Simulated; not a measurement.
**TaSi2: convergence and level of theory in optics**

Settings are changed, step by step, from a base run on TaSi2. The cell comes from an older database entry, whose edges can differ from later determinations, mostly by under a per cent.

Method: DFT, PBE, plane-wave PAW, default files, scalar-relativistic, independent-particle optical response without local fields.

The database entry behind the starting cell has ideal inner coordinates that were not refined, so it need not match the best structure at ambient conditions.

**1. Starting point**

Symmetry: P6_222, No. 180, hexagonal system. Conventional cell: a = 4.780 Å, b = 4.780 Å, c = 6.564 Å, α = 90.00°, β = 90.00°, γ = 120.00°. Ta has 10 Si at 2.59 to 2.76 Å nearest. Nearest to Si lie 5 Si at 2.59 to 2.76 Å and 5 Ta at 2.59 to 2.76 Å. Farther neighbours are not listed.

Structure file:

```cif
data_structure
_symmetry_space_group_name_H-M 'P6_222'
_symmetry_Int_Tables_number 180
_cell_length_a 4.7800
_cell_length_b 4.7800
_cell_length_c 6.5640
_cell_angle_alpha 90.000
_cell_angle_beta 90.000
_cell_angle_gamma 120.000
_cell_volume 129.88
loop_
_atom_site_label
_atom_site_type_symbol
_atom_site_symmetry_multiplicity
_atom_site_Wyckoff_symbol
_atom_site_fract_x
_atom_site_fract_y
_atom_site_fract_z
_atom_site_occupancy
Ta1 Ta 3 d 0.00000 0.50000 0.16667 1
Si1 Si 6 j 0.33330 0.16665 0.16667 1
```

**2. Spectrum**

The spectrum is a sum over vertical transitions between filled and empty bands at the fixed density, so many empty bands are needed.

input.yaml reads:

```yaml
crystal:
  lattice:
    - [4.78, 0.0, 0.0]
    - [-2.39, 4.1396014301, 0.0]
    - [0.0, 0.0, 6.564]
  atoms:
    - { symbol: Ta, position: [0.0, 0.5, 0.1666666667] }
    - { symbol: Ta, position: [0.5, 0.5, 0.8333333333] }
    - { symbol: Ta, position: [0.5, 0.0, 0.5] }
    - { symbol: Si, position: [0.3333, 0.16665, 0.1666666667] }
    - { symbol: Si, position: [0.16665, 0.83335, 0.8333333333] }
    - { symbol: Si, position: [0.83335, 0.6667, 0.5] }
    - { symbol: Si, position: [0.6667, 0.83335, 0.1666666667] }
    - { symbol: Si, position: [0.83335, 0.16665, 0.8333333333] }
    - { symbol: Si, position: [0.16665, 0.3333, 0.5] }
kpoints:
  mp_grid: { grid: [6, 6, 4] }
scf:
  occupations: { method: fermi_dirac, width: 0.05 }
hamiltonian:
  xc: pbe
  pseudopotentials: { kind: paw }
output:
  optics:
    e_range: [0, 14]
    de: 0.05
    sigma: 0.1
    drude_damping: 0.03
    nscf_kmesh: { grid: [6, 6, 3] }
    bands: { spectra_wanted_up_to: 14 }
```

The run is started by

```sh
$ dft run input.yaml --threads 4 --pin off --max-ram 8192MiB --backend cpu --events-out ev --progress --plain --runs-dir out
```

Numbers of over 12 decimals in the logs are rounded to 6 here.

Output:

```text
[...]
Crystal: 9 atoms, lattice volume = 129.884 Å³
Basis set: ecut = 420 eV, 2523 PW (Γ)
Bands: 41, of which v1, the nominal top of the filled ones, is band 32 counted from 1 (31 counted from 0)
[...]
Space group: P6222 (ITA 180), of the structure as read, at distance tolerance 5.1e-5 Å
k-points: 21 of 144 (time reversal used)
[...]
SCF 1 converged in 8 iterations: F = -33615.772929 eV  dr2 = 3.40e-12
[...]
SCF converged after 8 iterations
Free energy (F): -33615.772929 eV
[...]
Fermi energy:    15.242118 eV
[...]
(head of the table of spectra)
# intraband_term = drude
# n_periodic_directions = 3
# eps1_interband_at_0(xx yy zz xy xz yz) = 138.109316 138.109316 77.200782 -0.000000 -0.000000 0.000000
# eps1_interband_at_0_completed(xx yy zz) = 138.163653 138.163653 77.252239
# k_sum = mesh_cells
# eps2_relative_error = 0.0010
# drude_weight_relative_error = 0.0088
# eps1_interband_at_0_relative_error = 0.0037
# f_sum_interband_n_eff(xx yy zz) = 52.972794 52.972794 52.839500
# f_sum_interband_n_eff_momentum_only(xx yy zz) = 49.474175 49.474175 49.178805
# fermi_ev = 15.248061
# fermi_mp_grid = 6 6 3
# fermi_mp_shift = 0 0 0
# occupation_method = fermi_dirac
# smearing_width_ev = 5e-2
# drude_damping_ev = 3e-2
# drude_plasma_energy_squared_ev2(xx yy zz xy xz yz) = 11.465202 11.465202 16.261094 -0.000000 0.000000 0.000000
# drude_plasma_energy_ev(xx yy zz) = 3.386030 3.386030 4.032505
# f_sum_intraband_n_eff(xx yy zz) = 1.079996 1.079996 1.531758
# f_sum_n_eff(xx yy zz) = 54.052790 54.052790 54.371258 of n_electrons = 63.000000
```

Elapsed: 3.7 min, on 4 threads of AMD EPYC 7R43, shared host; peak memory 1.5 GiB; 14 min of CPU time.

Read-outs, printed or worked out from the files:

| Quantity | Value |
| --- | --- |
| main peak of the optical conductivity above 1 eV, first axis | 5.300 eV |
| Drude plasma energy, first axis | 3.386 eV |
| bands summed | 79 |
| spectra valid up to | 17.16 eV |
| program's estimate of the k-sum error in Im epsilon | 0.1 % |
| electrons in the f-sum | 54.05 |

The Im ε has structure finer than the step of the table below, so its rows give means over 0.5 eV, whole bins alone (the curve runs from 0.3 to 14 eV). Peaks (eV: height): E ∥ x or y 1.15: 20.9, 2.55: 33.1; E ∥ z 1.50: 28.9, 2.35: 25.6, 4.20: 32.2, 4.95: 28.5.

The Im ε by photon energy; means over each step:

```
photon energy (eV)  E ∥ x or y  E ∥ z
               1.0        18.7   12.1
               1.5        17.4   23.5
               2.0        21.6   20.6
               2.5        31.4   25.2
               3.0        24.2   22.6
               3.5        22.8   20.0
               4.0        19.5   24.7
               4.5        21.5   25.3
               5.0        21.3   25.8
               5.5        18.8   21.6
               6.0        15.5   14.7
               6.5        12.7   12.0
               7.0        9.35   9.29
               7.5        7.89   6.64
               8.0        6.08   4.67
               8.5        4.34   3.55
               9.0        3.30   2.97
               9.5        2.62   2.56
              10.0        1.96   2.04
              10.5        1.50   1.60
              11.0        1.19   1.30
              11.5       0.959   1.07
              12.0       0.833  0.820
              12.5       0.689  0.653
              13.0       0.569  0.523
              13.5       0.486  0.424
```

**3. Functional LDA**

Another local or semilocal functional on the same cell shows how much of the result is the choice of functional.

This step: DFT, LDA, plane-wave PAW, default files, scalar-relativistic, independent-particle optical response without local fields.

Changes to input.yaml since step 2:

```diff
@@ -20,3 +20,3 @@
 hamiltonian:
-  xc: pbe
+  xc: lda
   pseudopotentials: { kind: paw }
```

Output:

```text
[...]
Crystal: 9 atoms, lattice volume = 129.884 Å³
Basis set: ecut = 420 eV, 2523 PW (Γ)
Bands: 41, of which v1, the nominal top of the filled ones, is band 32 counted from 1 (31 counted from 0)
[...]
k-points: 21 of 144 (time reversal used)
[...]
SCF 1 converged in 8 iterations: F = -32704.675341 eV  dr2 = 1.02e-12
[...]
SCF converged after 8 iterations
Free energy (F): -32704.675341 eV
[...]
Fermi energy:    14.944997 eV
[...]
(head of the table of spectra)
# intraband_term = drude
# n_periodic_directions = 3
[...]
# eps1_interband_at_0_completed(xx yy zz) = 134.151717 134.151717 76.535793
# k_sum = mesh_cells
# eps2_relative_error = 0.0011
# drude_weight_relative_error = 0.0115
# eps1_interband_at_0_relative_error = 0.0037
# f_sum_interband_n_eff(xx yy zz) = 52.784157 52.784157 52.682093
# f_sum_interband_n_eff_momentum_only(xx yy zz) = 49.489827 49.489827 49.213747
# fermi_ev = 14.951209
# fermi_mp_grid = 6 6 3
# fermi_mp_shift = 0 0 0
# occupation_method = fermi_dirac
# smearing_width_ev = 5e-2
# drude_damping_ev = 3e-2
[...]
# drude_plasma_energy_ev(xx yy zz) = 3.360331 3.360331 4.007060
# f_sum_intraband_n_eff(xx yy zz) = 1.063664 1.063664 1.512488
# f_sum_n_eff(xx yy zz) = 53.847821 53.847821 54.194581 of n_electrons = 63.000000
```

The job ended after 4.2 min (4 threads; peak memory 1.4 GiB; 16 min of CPU time).

This step gave:

| Quantity | Value |
| --- | --- |
| main peak of the optical conductivity above 1 eV, first axis | 5.240 eV |
| Drude plasma energy, first axis | 3.360 eV |
| spectra valid up to | 17.09 eV |
| program's estimate of the k-sum error in Im epsilon | 0.11 % |
| electrons in the f-sum | 53.85 |

The runs together, line E ∥ x or y. The Im ε, E ∥ x or y by photon energy; read off at these points:

```
photon energy (eV)  base run  functional LDA
              0.50      44.8            44.6
              1.00      18.7            19.6
              1.15      20.9            21.3
              1.50      17.6            17.8
              2.00      21.1            21.4
              2.50      33.1            32.8
              3.00      24.1            23.8
              3.50      23.1            23.4
              4.00      18.0            18.1
              4.35      21.9            21.9
              4.50      21.4            21.6
              5.00      21.9            21.8
              5.50      18.3            18.2
              6.00      15.5            15.9
              6.50      13.4            13.2
              7.00      9.25            9.55
              7.50      7.88            7.69
              8.00      6.07            5.69
              8.50      4.34            4.20
              9.00      3.30            3.27
              9.50      2.66            2.54
             10.00      1.96            1.90
             10.50      1.49            1.38
             11.00      1.16            1.14
             11.50     0.955           0.915
             12.00     0.844           0.838
             12.50     0.689           0.662
             13.00     0.566           0.555
             13.50     0.484           0.475
             14.00     0.435           0.434
```

The conductivity's main peak above 1 eV goes from 5.30 to 5.24 eV and the Drude plasma energy along the first axis goes from 3.39 to 3.36 eV, at about the same cost.

**4. Functional r2SCAN**

The geometry of step 2 again, with the functional and the cutoff changed.

One rung up from the GGA: a meta-GGA.

This step: DFT, r2SCAN, plane-wave PAW, default files, scalar-relativistic, independent-particle optical response without local fields.

Changes to input.yaml since step 3:

```diff
@@ -20,3 +20,3 @@
 hamiltonian:
-  xc: lda
+  xc: r2scan
   pseudopotentials: { kind: paw }
```

Total energies of two functionals don't compare. The cutoff isn't typed and follows the default for these files.

Output:

```text
[...]
Crystal: 9 atoms, lattice volume = 129.884 Å³
Basis set: ecut = 500 eV, 3269 PW (Γ), exchange–correlation on 144×144×192 points (64 copies of the dense FFT grid, shifted against one another)
Bands: 41, of which v1, the nominal top of the filled ones, is band 32 counted from 1 (31 counted from 0)
[...]
k-points: 21 of 144 (time reversal used)
[...]
SCF 1 converged in 10 iterations: F = -33671.334481 eV  dr2 = 1.52e-13
[...]
SCF converged after 10 iterations
Free energy (F): -33671.334481 eV
[...]
Fermi energy:    15.235885 eV
[...]
(head of the table of spectra)
# intraband_term = drude
# n_periodic_directions = 3
[...]
# eps1_interband_at_0_completed(xx yy zz) = 126.567510 126.567510 69.212940
# k_sum = mesh_cells
# eps2_relative_error = 0.0011
# drude_weight_relative_error = 0.0146
# eps1_interband_at_0_relative_error = 0.0037
# f_sum_interband_n_eff(xx yy zz) = 55.749968 55.749968 55.520704
# f_sum_interband_n_eff_momentum_only(xx yy zz) = 47.236008 47.236008 46.895951
# fermi_ev = 15.242277
# fermi_mp_grid = 6 6 3
# fermi_mp_shift = 0 0 0
# occupation_method = fermi_dirac
# smearing_width_ev = 5e-2
# drude_damping_ev = 3e-2
[...]
# drude_plasma_energy_ev(xx yy zz) = 3.402806 3.402806 4.147651
# f_sum_intraband_n_eff(xx yy zz) = 1.090724 1.090724 1.620485
# f_sum_n_eff(xx yy zz) = 56.840692 56.840692 57.141188 of n_electrons = 63.000000
```

The job ended after 4.8 min (4 threads; peak memory 1.7 GiB; 18 min of CPU time).

This step gave:

* main peak of the optical conductivity above 1 eV, first axis: 5.733 eV
* Drude plasma energy, first axis: 3.403 eV
* spectra valid up to: 18.21 eV
* electrons in the f-sum: 56.84

The Im ε, E ∥ x or y has structure finer than the step of the table below, so its rows give means over 0.25 eV, whole bins alone (the curve runs from 0.3 to 14 eV). Peaks (eV: height): base run 1.150: 20.9, 2.550: 33.1; functional r2SCAN 1.200: 19.1, 2.700: 31.0.

The runs together, line E ∥ x or y. Table of Im ε, E ∥ x or y by photon energy; means over each step:

```
photon energy (eV)  base run  functional r2SCAN
              0.50      47.6               48.2
              0.75      20.0               19.6
              1.00      18.7               15.6
              1.25      19.4               18.3
              1.50      17.3               15.9
              1.75      17.2               14.8
              2.00      21.2               17.2
              2.25      28.4               21.5
              2.50      32.7               28.1
              2.75      27.9               30.0
              3.00      24.1               24.3
              3.25      22.5               21.5
              3.50      23.0               20.3
              3.75      21.7               20.9
              4.00      18.6               20.4
              4.25      20.8               17.4
              4.50      21.6               18.6
              4.75      21.1               19.7
              5.00      21.6               19.2
              5.25      21.3               19.5
              5.50      18.5               19.3
              5.75      16.5               19.1
              6.00      15.5               16.3
              6.25      14.0               15.2
              6.50      13.1               13.9
              6.75      10.5               12.3
              7.00      9.28               11.9
              7.25      8.83               9.59
              7.50      7.87               8.65
              7.75      7.04               8.23
              8.00      6.08               7.58
              8.25      5.07               6.92
              8.50      4.33               6.11
              8.75      3.71               5.14
              9.00      3.29               4.34
              9.25      2.96               3.78
              9.50      2.64               3.28
              9.75      2.24               2.99
             10.00      1.96               2.70
             10.25      1.74               2.31
             10.50      1.49               2.02
             10.75      1.30               1.82
             11.00      1.18               1.65
             11.25      1.09               1.38
             11.50     0.954               1.23
             11.75     0.869               1.14
             12.00     0.841               1.02
             12.25     0.769              0.919
             12.50     0.688              0.848
             12.75     0.615              0.820
             13.00     0.567              0.761
             13.25     0.534              0.678
             13.50     0.486              0.603
             13.75     0.441              0.559
```

The conductivity's main peak above 1 eV goes from 5.30 to 5.73 eV and the Drude plasma energy along the first axis goes from 3.39 to 3.40 eV, at 1.3 times the base run's time.

**5. The ladder**

Times are for 4 threads of AMD EPYC 7R43, shared host. Results by setting:

```
no.                run  main peak of the optical conductivity above 1 eV, first axis (eV)  Drude plasma energy, first axis (eV)     time  memory (GiB)
  1           spectrum                                                              5.300                                 3.386  3.7 min           1.5
  2     functional LDA                                                              5.240                                 3.360  4.2 min           1.4
  3  functional r2SCAN                                                              5.733                                 3.403  4.8 min           1.7
```

**6. Summary of results**

```
main peak of the optical conductivity above 1 eV, first axis : 5.30 eV
Drude plasma energy, first axis                              : 3.39 eV
```

What this shows: The Drude plasma energy along the first axis changes by under 1 % in “functional LDA” and “functional r2SCAN”. Along x the bare Drude plasma energy is 3.4 eV; Re ε first rises through zero at 0.78 eV, far lower, because interband transitions screen the carriers. Im ε is 17 there, so the loss peak at that energy is weak. In the base run ε includes the program's bounded estimate of what the bands above those summed add. The carriers' damping of 0.03 eV is typed, not computed; at 0.8 eV the carriers give 4 % of Im ε along the first axis; the rest comes from the sum over bands, which at low energy also holds close bands and the noise of the mesh. Spin-orbit coupling is left out although heavy atoms are present. The Fermi-Dirac width of 0.05 eV acts as an electron temperature of 580 K in the carriers' term.

[Logs are printed without paths, hosts, clocks, repeated set-up lines and the standing remarks that a program may print on its own settings, such as how far it seeks lower states.]

[Hosts, paths, dates, database ids (printed as entryN), source tags and the programs' standing remarks are cut or masked in the printed files.]
